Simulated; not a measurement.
# The substitutional impurity Se_C in MgAl2C2 (P-3m1) at charge +2

One charge state (+2) of a substitutional impurity in MgAl2C2 (P-3m1), run in a cell of 90 host atoms with 1 C taken out and 1 Se put in.

Method: plane-wave PAW DFT, PBEsol; relaxation and single points of a defect supercell at fixed charge in a uniform background.

### Step 1. The structure

The cell holds 90 atoms: 18 Mg, 36 Al, 35 C and 1 Se. Its edges and angles: a = 10.127 Å, b = 10.127 Å, c = 11.549 Å, α = 90.0°, β = 90.0°, γ = 120.0°. It derives from MgAl2C2 (space group P-3m1). Nearest the centre at fractional (0.556, 0.444, 0.365): Se45 at 0.00 Å, Al33 at 2.00 Å, Al73 at 2.00 Å, Al43 at 2.00 Å, Al42 at 2.20 Å, Mg76 at 2.49 Å, Mg46 at 2.49 Å, Mg86 at 2.49 Å. The cell carries charge +2.

The host's dielectric constants go in as inputs: (7.69, 7.69, 8.95) for the electrons alone, (16.28, 16.28, 31.77) with the ions, computed on the host (DFPT, PBEsol).

The cell's shortest repeat is 10.1 Å.

### Step 2. Geometry, PBEsol

Random displacements of about 0.08 Å break the site symmetry at the start, so that the relaxation can reach a distorted minimum if there is one. Forces are taken at one point at (¼, ¼, ¼). The cell holds 2 electrons fewer than the neutral one, with a uniform background that keeps it neutral on the whole.

Input file qp2.relax/input.yaml:

```yaml
crystal:
  lattice:
    - [10.1268094, 0.0, 0.0]
    - [-5.0634047, 8.7700742, 0.0]
    - [0.0, 0.0, 11.54914966]
  atoms:
    - { symbol: Mg, position: [0.0, 0.0, 0.0] }
    - { symbol: Al, position: [0.22222222, 0.11111111, 0.17500095] }
    - { symbol: Al, position: [0.11111111, 0.22222222, 0.32499905] }
    - { symbol: C, position: [0.11111111, 0.22222222, 0.13465959] }
    - { symbol: C, position: [0.22222222, 0.11111111, 0.36534041] }
    - { symbol: Mg, position: [0.0, 0.0, 0.5] }
    - { symbol: Al, position: [0.22222222, 0.11111111, 0.67500095] }
    - { symbol: Al, position: [0.11111111, 0.22222222, 0.82499905] }
    - { symbol: C, position: [0.11111111, 0.22222222, 0.63465959] }
    - { symbol: C, position: [0.22222222, 0.11111111, 0.86534041] }
    - { symbol: Mg, position: [0.0, 0.33333333, 0.0] }
    - { symbol: Al, position: [0.22222222, 0.44444444, 0.17500095] }
    - { symbol: Al, position: [0.11111111, 0.55555556, 0.32499905] }
    - { symbol: C, position: [0.11111111, 0.55555556, 0.13465959] }
    - { symbol: C, position: [0.22222222, 0.44444444, 0.36534041] }
    - { symbol: Mg, position: [0.0, 0.33333333, 0.5] }
    - { symbol: Al, position: [0.22222222, 0.44444444, 0.67500095] }
    - { symbol: Al, position: [0.11111111, 0.55555556, 0.82499905] }
    - { symbol: C, position: [0.11111111, 0.55555556, 0.63465959] }
    - { symbol: C, position: [0.22222222, 0.44444444, 0.86534041] }
    - { symbol: Mg, position: [0.0, 0.66666667, 0.0] }
    - { symbol: Al, position: [0.22222222, 0.77777778, 0.17500095] }
    - { symbol: Al, position: [0.11111111, 0.88888889, 0.32499905] }
    - { symbol: C, position: [0.11111111, 0.88888889, 0.13465959] }
    - { symbol: C, position: [0.22222222, 0.77777778, 0.36534041] }
    - { symbol: Mg, position: [0.0, 0.66666667, 0.5] }
    - { symbol: Al, position: [0.22222222, 0.77777778, 0.67500095] }
    - { symbol: Al, position: [0.11111111, 0.88888889, 0.82499905] }
    - { symbol: C, position: [0.11111111, 0.88888889, 0.63465959] }
    - { symbol: C, position: [0.22222222, 0.77777778, 0.86534041] }
    - { symbol: Mg, position: [0.33333333, 0.0, 0.0] }
    - { symbol: Al, position: [0.55555556, 0.11111111, 0.17500095] }
    - { symbol: Al, position: [0.44444444, 0.22222222, 0.32499905] }
    - { symbol: C, position: [0.44444444, 0.22222222, 0.13465959] }
    - { symbol: C, position: [0.55555556, 0.11111111, 0.36534041] }
    - { symbol: Mg, position: [0.33333333, 0.0, 0.5] }
    - { symbol: Al, position: [0.55555556, 0.11111111, 0.67500095] }
    - { symbol: Al, position: [0.44444444, 0.22222222, 0.82499905] }
    - { symbol: C, position: [0.44444444, 0.22222222, 0.63465959] }
    - { symbol: C, position: [0.55555556, 0.11111111, 0.86534041] }
    - { symbol: Mg, position: [0.33333333, 0.33333333, 0.0] }
    - { symbol: Al, position: [0.55555556, 0.44444444, 0.17500095] }
    - { symbol: Al, position: [0.44444444, 0.55555556, 0.32499905] }
    - { symbol: C, position: [0.44444444, 0.55555556, 0.13465959] }
    - { symbol: Se, position: [0.55555556, 0.44444444, 0.36534041] }
    - { symbol: Mg, position: [0.33333333, 0.33333333, 0.5] }
    - { symbol: Al, position: [0.55555556, 0.44444444, 0.67500095] }
    - { symbol: Al, position: [0.44444444, 0.55555556, 0.82499905] }
    - { symbol: C, position: [0.44444444, 0.55555556, 0.63465959] }
    - { symbol: C, position: [0.55555556, 0.44444444, 0.86534041] }
    - { symbol: Mg, position: [0.33333333, 0.66666667, 0.0] }
    - { symbol: Al, position: [0.55555556, 0.77777778, 0.17500095] }
    - { symbol: Al, position: [0.44444444, 0.88888889, 0.32499905] }
    - { symbol: C, position: [0.44444444, 0.88888889, 0.13465959] }
    - { symbol: C, position: [0.55555556, 0.77777778, 0.36534041] }
    - { symbol: Mg, position: [0.33333333, 0.66666667, 0.5] }
    - { symbol: Al, position: [0.55555556, 0.77777778, 0.67500095] }
    - { symbol: Al, position: [0.44444444, 0.88888889, 0.82499905] }
    - { symbol: C, position: [0.44444444, 0.88888889, 0.63465959] }
    - { symbol: C, position: [0.55555556, 0.77777778, 0.86534041] }
    - { symbol: Mg, position: [0.66666667, 0.0, 0.0] }
    - { symbol: Al, position: [0.88888889, 0.11111111, 0.17500095] }
    - { symbol: Al, position: [0.77777778, 0.22222222, 0.32499905] }
    - { symbol: C, position: [0.77777778, 0.22222222, 0.13465959] }
    - { symbol: C, position: [0.88888889, 0.11111111, 0.36534041] }
    - { symbol: Mg, position: [0.66666667, 0.0, 0.5] }
    - { symbol: Al, position: [0.88888889, 0.11111111, 0.67500095] }
    - { symbol: Al, position: [0.77777778, 0.22222222, 0.82499905] }
    - { symbol: C, position: [0.77777778, 0.22222222, 0.63465959] }
    - { symbol: C, position: [0.88888889, 0.11111111, 0.86534041] }
    - { symbol: Mg, position: [0.66666667, 0.33333333, 0.0] }
    - { symbol: Al, position: [0.88888889, 0.44444444, 0.17500095] }
    - { symbol: Al, position: [0.77777778, 0.55555556, 0.32499905] }
    - { symbol: C, position: [0.77777778, 0.55555556, 0.13465959] }
    - { symbol: C, position: [0.88888889, 0.44444444, 0.36534041] }
    - { symbol: Mg, position: [0.66666667, 0.33333333, 0.5] }
    - { symbol: Al, position: [0.88888889, 0.44444444, 0.67500095] }
    - { symbol: Al, position: [0.77777778, 0.55555556, 0.82499905] }
    - { symbol: C, position: [0.77777778, 0.55555556, 0.63465959] }
    - { symbol: C, position: [0.88888889, 0.44444444, 0.86534041] }
    - { symbol: Mg, position: [0.66666667, 0.66666667, 0.0] }
    - { symbol: Al, position: [0.88888889, 0.77777778, 0.17500095] }
    - { symbol: Al, position: [0.77777778, 0.88888889, 0.32499905] }
    - { symbol: C, position: [0.77777778, 0.88888889, 0.13465959] }
    - { symbol: C, position: [0.88888889, 0.77777778, 0.36534041] }
    - { symbol: Mg, position: [0.66666667, 0.66666667, 0.5] }
    - { symbol: Al, position: [0.88888889, 0.77777778, 0.67500095] }
    - { symbol: Al, position: [0.77777778, 0.88888889, 0.82499905] }
    - { symbol: C, position: [0.77777778, 0.88888889, 0.63465959] }
    - { symbol: C, position: [0.88888889, 0.77777778, 0.86534041] }
  host:
    repeats: [3, 3, 2]
    atoms:
      - { symbol: Mg, position: [0.0, 0.0, 0.0] }
      - { symbol: Al, position: [0.66666667, 0.33333333, 0.35000189] }
      - { symbol: Al, position: [0.33333333, 0.66666667, 0.64999811] }
      - { symbol: C, position: [0.33333333, 0.66666667, 0.26931918] }
      - { symbol: C, position: [0.66666667, 0.33333333, 0.73068082] }
total_charge: 2
basis:
  ecutwfc: 420
  xc_grid: 2
hamiltonian:
  xc: pbesol
kpoints:
  mp_grid: { grid: [1, 1, 1], shift: [0.25, 0.25, 0.25] }
scf:
  occupations: { method: fixed }
  max_iter: 60
output:
  forces: true
  charged_corrections:
    epsilon: [7.69, 7.69, 8.95]
    static_epsilon: [16.28, 16.28, 31.77]
    defect_position: [0.555556, 0.444444, 0.36496]
relax:
  f_tol: 0.02
  max_steps: 80
  random_displacement: { amplitude: 0.08, seed: 9562 }
checkpoint:
  write: "../qp2.relax.run"
  compress: false
  write_wavefunctions: true
  write_every: 100000
```

Run with:

```bash
> dft run input.yaml --threads 4 --pin off --max-ram 6594MiB --backend cpu --events-out ev --progress --plain --runs-dir out
```

Numbers of over 12 decimals in the logs are rounded to 6 here.

Output:

```text
[... repeated set-up lines and file paths are left out, and long positions are rounded to six places ...]
Engine: dft, aarch64-unknown-linux-gnu
Pseudopotentials: kind: paw
Pseudopotential: Mg, paw, valence charge 10, recommended cutoff 420 eV (normal), Mg.paw
Pseudopotential: Al, paw, valence charge 3, recommended cutoff 420 eV (normal), Al.paw
Pseudopotential: C, paw, valence charge 4, recommended cutoff 420 eV (normal), C.paw
Pseudopotential: Se, paw, valence charge 16, recommended cutoff 420 eV (normal), Se.paw
Functional definition: PBEsol
  exchange = pbesol_x
  correlation = pbesol_c
Crystal: 90 atoms, lattice volume = 1025.713 Å³
Basis set: ecut = 420 eV, 20007 PW (Γ), exchange–correlation on 144×144×160 points (8 copies of the dense FFT grid, shifted against one another)
Bands: 311, of which v1, the nominal top of the filled ones, is band 221 counted from 1 (220 counted from 0)
Symmetry: 1 space group operations
k-points: 1
Non-local potential: Mg, projectors of the file, l = 0: 3, l = 1: 2, l = 2: 1
Non-local potential: Al, projectors of the file, l = 0: 2, l = 1: 2, l = 2: 1
Non-local potential: C, projectors of the file, l = 0: 2, l = 1: 2, l = 2: 1
Non-local potential: Se, projectors of the file, l = 0: 2, l = 1: 2, l = 2: 3, l = 3: 1
PAW form: soft (Blöchl's): semilocal exchange-correlation on the pseudo side does not see the compensation charge
PAW frozen core: Mg, regenerated for the run's functional, and the local potential with it (the file was generated under x = pbe(κ = 0.804, μ = 0.219515), c = pbe(β = 0.066725))
PAW frozen core: Al, regenerated for the run's functional, and the local potential with it (the file was generated under x = pbe(κ = 0.804, μ = 0.219515), c = pbe(β = 0.066725))
PAW frozen core: C, regenerated for the run's functional, and the local potential with it (the file was generated under x = pbe(κ = 0.804, μ = 0.219515), c = pbe(β = 0.066725))
PAW frozen core: Se, regenerated for the run's functional, and the local potential with it (the file was generated under x = pbe(κ = 0.804, μ = 0.219515), c = pbe(β = 0.066725))
PAW one-centre angular grid: Mg, 110 points (default); XC on 64 Gauss nodes
PAW one-centre angular grid: Al, 110 points (default); XC on 64 Gauss nodes
PAW one-centre angular grid: C, 110 points (default); XC on 64 Gauss nodes
PAW one-centre angular grid: Se, 590 points (default); XC on 64 Gauss nodes
Initial density: superposition of atomic densities (neutral atoms scaled as one to the charged cell's electrons: chi_scale 0, normalization atom), corrected by the library's trained network
Initial wavefunctions: pseudopotential atomic-orbital guess
Functional: x = pbesol(κ = 0.804, μ = 0.123457), c = pbesol(β = 0.046)
SCF iter   1: F=—  HF=-67375.163582 eV  |F-HF|=—  |Δ(HF+E_count)|=         —  Δρ=1.06e-2  dr2=1.67e0  ethr=1.77e-3  ⟨swp⟩=5.0  Hψ=950  notcnv=0  defer=88
preconditioner: auto → Resta (q_TF=auto, 2.371 Å⁻¹)  ε∞=4.6  [insulator: Δε(μ)=1.290 eV  Ē_g=10.349 eV  n_scr=224 (ndim 8)  ℏωp=19.7 eV  f_vac=0.000  ε∞_Penn≈4.6]
SCF iter   2: F=—  HF=-67374.681183 eV  |F-HF|=—  |Δ(HF+E_count)|=   4.82e-1  Δρ=4.18e-3  dr2=2.36e-1  ethr=3.77e-4  ⟨swp⟩=3.0  Hψ=465  notcnv=0  defer=88
SCF iter   3: F=—  HF=-67374.592848 eV  |F-HF|=—  |Δ(HF+E_count)|=   8.83e-2  Δρ=1.40e-3  dr2=2.58e-2  ethr=5.34e-5  ⟨swp⟩=2.0  Hψ=332  notcnv=0  defer=88
SCF iter   4: F=—  HF=-67374.581729 eV  |F-HF|=—  |Δ(HF+E_count)|=   1.11e-2  Δρ=3.02e-4  dr2=1.21e-3  ethr=5.83e-6  ⟨swp⟩=2.0  Hψ=448  notcnv=0  defer=88
SCF iter   5: F=—  HF=-67374.580972 eV  |F-HF|=—  |Δ(HF+E_count)|=   7.57e-4  Δρ=1.11e-4  dr2=1.29e-4  ethr=2.74e-7  ⟨swp⟩=2.0  Hψ=523  notcnv=0  defer=88
SCF iter   6: F=-67374.580946 eV  HF=-67374.580950 eV  |F-HF|=4.37e-6  |Δ(HF+E_count)|=   2.18e-5  Δρ=3.65e-5  dr2=9.42e-6  ethr=2.26e-9  ⟨swp⟩=3.0  Hψ=965  notcnv=0
SCF 1 converged in 6 iterations: F = -67374.580946 eV  dr2 = 9.42e-6
  greatest PAW one-centre occupation: 1.000 electrons in one spin orbital (limit 2), on the Mg atom at site 5 (counted from 0), in its partial waves of l = 0
relax step   1: F+E_penalty+E_count = -67374.58094597 eV  Δ(F+E_penalty+E_count) = +0.000e0 eV  max|allowed force component| = 1.225e1 eV/Å  Δτ_max = 0.0000 Å  (6 SCF iters, dr2 threshold 1.00e-5 eV, accepted)
[... the SCF cycles and remarks between the steps are left out from here to the last step ...]
relax step   2: F+E_penalty+E_count = -67382.95709575 eV  Δ(F+E_penalty+E_count) = -8.376e0 eV  max|allowed force component| = 3.836e0 eV/Å  Δτ_max = 0.1927 Å  (5 SCF iters, dr2 threshold 1.00e-4 eV, accepted)
relax step   3: F+E_penalty+E_count = -67386.49195253 eV  Δ(F+E_penalty+E_count) = -3.535e0 eV  max|allowed force component| = 6.910e-1 eV/Å  Δτ_max = 0.2000 Å  (6 SCF iters, dr2 threshold 1.00e-4 eV, accepted)
relax step   4: F+E_penalty+E_count = -67386.53985378 eV  Δ(F+E_penalty+E_count) = -4.790e-2 eV  max|allowed force component| = 2.944e-1 eV/Å  Δτ_max = 0.0830 Å  (5 SCF iters, dr2 threshold 2.98e-5 eV, accepted)
relax step   5: F+E_penalty+E_count = -67386.50439120 eV  Δ(F+E_penalty+E_count) = +3.546e-2 eV  max|allowed force component| = 8.042e-1 eV/Å  Δτ_max = 0.0799 Å  (6 SCF iters, dr2 threshold 5.42e-6 eV, rejected (line search))
relax step   6: F+E_penalty+E_count = -67386.59624174 eV  Δ(F+E_penalty+E_count) = -5.639e-2 eV  max|allowed force component| = 9.107e-2 eV/Å  Δτ_max = 0.0399 Å  (7 SCF iters, accepted)
relax step   7: F+E_penalty+E_count = -67386.53478626 eV  Δ(F+E_penalty+E_count) = +6.146e-2 eV  max|allowed force component| = 2.895e-1 eV/Å  Δτ_max = 0.0282 Å  (6 SCF iters, dr2 threshold 7.94e-7 eV, rejected (line search))
relax step   8: F+E_penalty+E_count = -67386.59861181 eV  Δ(F+E_penalty+E_count) = -2.370e-3 eV  max|allowed force component| = 2.720e-2 eV/Å  Δτ_max = 0.0099 Å  (6 SCF iters, accepted)
SCF iter   1: F=—  HF=-67386.599762 eV  |F-HF|=—  |Δ(HF+E_count)|=         —  Δρ=2.31e-4  dr2=5.74e-4  ethr=3.15e-6  ⟨swp⟩=4.0  Hψ=529  notcnv=0  defer=88
SCF iter   2: F=—  HF=-67386.599634 eV  |F-HF|=—  |Δ(HF+E_count)|=   1.28e-4  Δρ=1.22e-4  dr2=1.39e-4  ethr=1.30e-7  ⟨swp⟩=1.0  Hψ=319  notcnv=0  defer=87
SCF iter   3: F=—  HF=-67386.599593 eV  |F-HF|=—  |Δ(HF+E_count)|=   4.17e-5  Δρ=2.05e-5  dr2=5.62e-6  ethr=3.15e-8  ⟨swp⟩=2.0  Hψ=424  notcnv=0  defer=85
SCF iter   4: F=—  HF=-67386.598893 eV  |F-HF|=—  |Δ(HF+E_count)|=   6.99e-4  Δρ=7.18e-6  dr2=5.59e-7  ethr=1.27e-9  ⟨swp⟩=2.0  Hψ=421  notcnv=0  defer=85
SCF iter   5: F=-67386.598893 eV  HF=-67386.598893 eV  |F-HF|=1.53e-8  |Δ(HF+E_count)|=   2.92e-8  Δρ=1.88e-6  dr2=3.68e-8  ethr=2.26e-11  ⟨swp⟩=4.0  Hψ=946  notcnv=0
SCF 9 converged in 5 iterations: F = -67386.598893 eV  dr2 = 3.68e-8
relax step   9: F+E_penalty+E_count = -67386.59889327 eV  Δ(F+E_penalty+E_count) = -2.815e-4 eV  max|allowed force component| = 1.781e-2 eV/Å  Δτ_max = 0.0055 Å  (5 SCF iters, accepted)
NSCF: frozen V_eff on 1 k-points
the band table was solved once a step of the walk had ended and its energy, with any forces and stress, was formed, with the checks that follow a solve (1401 applications of the Hamiltonian). They found nothing against the state; [...]
SCF converged after 5 iterations
Free energy (F): -67386.598893 eV
Harris-Foulkes:  -67386.598893 eV  (|F-HF|=1.53e-8)
Internal energy: -67386.598893 eV  (E = F + TS)
E sigma→0 (E₀):  -67386.598893 eV
Fermi energy:    8.546688 eV
--- Per-component energies (eV) ---
  E_band       = -5243.756033
  E_kinetic    = 5519.666898
  E_local      = -35764.368519  (includes V_loc(G=0)·N_el)
  E_nonlocal   = 2430.367542
  E_hartree    = 13575.283735
  E_xc         = -3761.413881
  E_vxc        = -3964.147705  (∫ρ·V_xc dr)
  E_paw        = -26631.045058  (= ΣΔE_a)
  E_vpaw       = -615.837852  (= ΣTr[D̂ρ^β])
  E_aug_tail   = -0.000601  (compensation charges beyond the density's cutoff)
  E_ewald      = -22758.584504
  E_core_change = 3.495494  (= ΣΔE_core)
  E_smearing   = -0.000000  (= −TS)
  E_closure    = 0.000000  (closes the sum)
  E_deformation_potential = 35.041678  (in the stress; not in F)
  Σ components = -67386.598893   (vs F -67386.598893, Δ=0.00e0)
--- Forces (eV/Å), atoms counted from 1 ---
  atom   1  Mg    -0.00009127    -0.00020773     0.00082940
  atom   2  Al    -0.00339854    -0.00432609    -0.00225671
  [... 30 atoms left out ...]
  atom  33  Al    -0.00344345     0.01063635     0.00762989
  atom  34  C     -0.00076577     0.01347545    -0.00243622
  [... 7 atoms left out ...]
  atom  42  Al     0.00167760    -0.00285356     0.01780668
  atom  43  Al     0.00626372    -0.00185146     0.00834705
  [... 1 atom left out ...]
  atom  45  Se     0.00235056    -0.00284172    -0.00547107
  atom  46  Mg    -0.00483014    -0.00067573    -0.00294748
  [... 26 atoms left out ...]
  atom  73  Al    -0.00858931    -0.00176831     0.00646558
  atom  74  C     -0.01084532    -0.00238101    -0.00225726
  [... 1 atom left out ...]
  atom  76  Mg     0.00205471    -0.00226677    -0.00108942
  [... 9 atoms left out ...]
  atom  86  Mg     0.00000139     0.00627416    -0.00305073
  [... 4 atoms left out ...]
  max |Σ_I F_I| component: 6.93e-5 eV/Å
--- Charged-cell corrections in eV (Makov–Payne, q = +2.000 e, ε = [16.280, 16.280, 31.770]) ---
  F (periodic)     = -67386.598893  (uncorrected; the corrections below are reported, never added to it)
  E_corr1          = +0.399369  (monopole, q²α_M/2ε̄L, of the cell on which ε is isotropic)
  F Makov-Payne    = -67386.199524  (F + E_corr1; no measured alignment; for a localised charge, not one spread in a band: unchecked)
  no potential alignment in this run, which stands beside a crystal: run the host's input off dft write-host-input, and read the two finished runs by dft place-levels (neither reads a slab, a wire or a sheet, whose cell leaves a vacuum)
--- Band table (eV) ---
  k-point 0: bands = ["-65.9410", "-65.9407", "-65.9401", "-65.8775", [... 303 left out ...] "15.9469", "16.0906", "16.1537", "16.2278"]
--- Relaxed structure (9 steps of the walk, 7 accepted, 0 SCFs on fresh bases) ---
  F+E_penalty+E_count = -67386.59889327 eV   max|allowed force component| = 1.781e-2 eV/Å
  atoms:
    - { symbol: Mg, position: [-0.000784, 0.002352, -0.004930] }
    - { symbol: Al, position: [0.217469, 0.109796, 0.169256] }
    [... 30 atoms left out ...]
    - { symbol: Al, position: [0.428215, 0.189718, 0.317696] }
    - { symbol: C, position: [0.443874, 0.219629, 0.137770] }
    [... 7 atoms left out ...]
    - { symbol: Al, position: [0.556543, 0.444886, 0.160087] }
    - { symbol: Al, position: [0.429069, 0.572406, 0.317401] }
    [... 1 atom left out ...]
    - { symbol: Se, position: [0.556325, 0.445061, 0.388361] }
    - { symbol: Mg, position: [0.305990, 0.319662, 0.507370] }
    [... 26 atoms left out ...]
    - { symbol: Al, position: [0.811712, 0.573275, 0.317704] }
    - { symbol: C, position: [0.781725, 0.557532, 0.137760] }
    [... 1 atom left out ...]
    - { symbol: Mg, position: [0.681539, 0.320031, 0.507503] }
    [... 9 atoms left out ...]
    - { symbol: Mg, position: [0.681735, 0.695490, 0.507380] }
    [... 4 atoms left out ...]
```

The job ended after 1.8 min (4 threads of Arm Neoverse V2, shared host; peak memory 2 GiB; 6.9 min of CPU time).

Step by step:

| step | energy less that of the first step (eV) | largest force component (eV/Å) |
| --- | --- | --- |
| 1 | 0.0000 | 12.2488 |
| 2 | -8.3761 | 3.8364 |
| 3 | -11.9110 | 0.6910 |
| 4 | -11.9589 | 0.2944 |
| 5 | -11.9234 | 0.8042 |
| 6 | -12.0153 | 0.0911 |
| 7 | -11.9538 | 0.2895 |
| 8 | -12.0177 | 0.0272 |
| 9 | -12.0179 | 0.0178 |

Relaxation steps 5, 7 were tried and not accepted.

The atoms that moved most (Å, from the sites as typed, ahead of the random displacement, the mean shift of all atoms taken out):

| atom | dx | dy | dz | length |
| --- | --- | --- | --- | --- |
| Al33 | -0.005 | -0.291 | -0.082 | 0.302 |
| Al73 | 0.249 | 0.150 | -0.082 | 0.301 |
| Al43 | -0.246 | 0.142 | -0.085 | 0.297 |
| Se45 | -0.001 | 0.000 | 0.268 | 0.268 |
| Mg46 | -0.213 | -0.126 | 0.088 | 0.262 |
| Mg86 | 0.001 | 0.247 | 0.088 | 0.262 |
| Mg76 | 0.213 | -0.122 | 0.089 | 0.261 |
| Al42 | 0.002 | -0.002 | -0.170 | 0.170 |

The largest force component ends at 0.0178 eV/Å, within the tolerance of 0.02 eV/Å. The energy fell by 12.02 eV, counted from the randomly displaced start.

Neighbours of Se45 at the end:

| atom | distance (Å) |
| --- | --- |
| Al43 | 2.379 |
| Al33 | 2.383 |
| Al73 | 2.384 |
| Mg46 | 2.590 |
| Mg76 | 2.590 |
| Mg86 | 2.591 |
| Al42 | 2.636 |
| Al47 | 3.235 |

[end of part 1 of 2]

[Logs are printed without paths, hosts, clocks, repeated set-up lines and the standing remarks that a program may print on its own settings, such as how far it seeks lower states.]

[Hosts, paths, dates, database ids (printed as entryN), source tags and the programs' standing remarks are cut or masked in the printed files.]

[A defect's name tells the site on which it was built; relaxed atoms can leave that site.]

[For some hosts the program warned that the k-mesh of the response run may be too coarse for force constants and the static dielectric constant; such warnings are not shown here.]
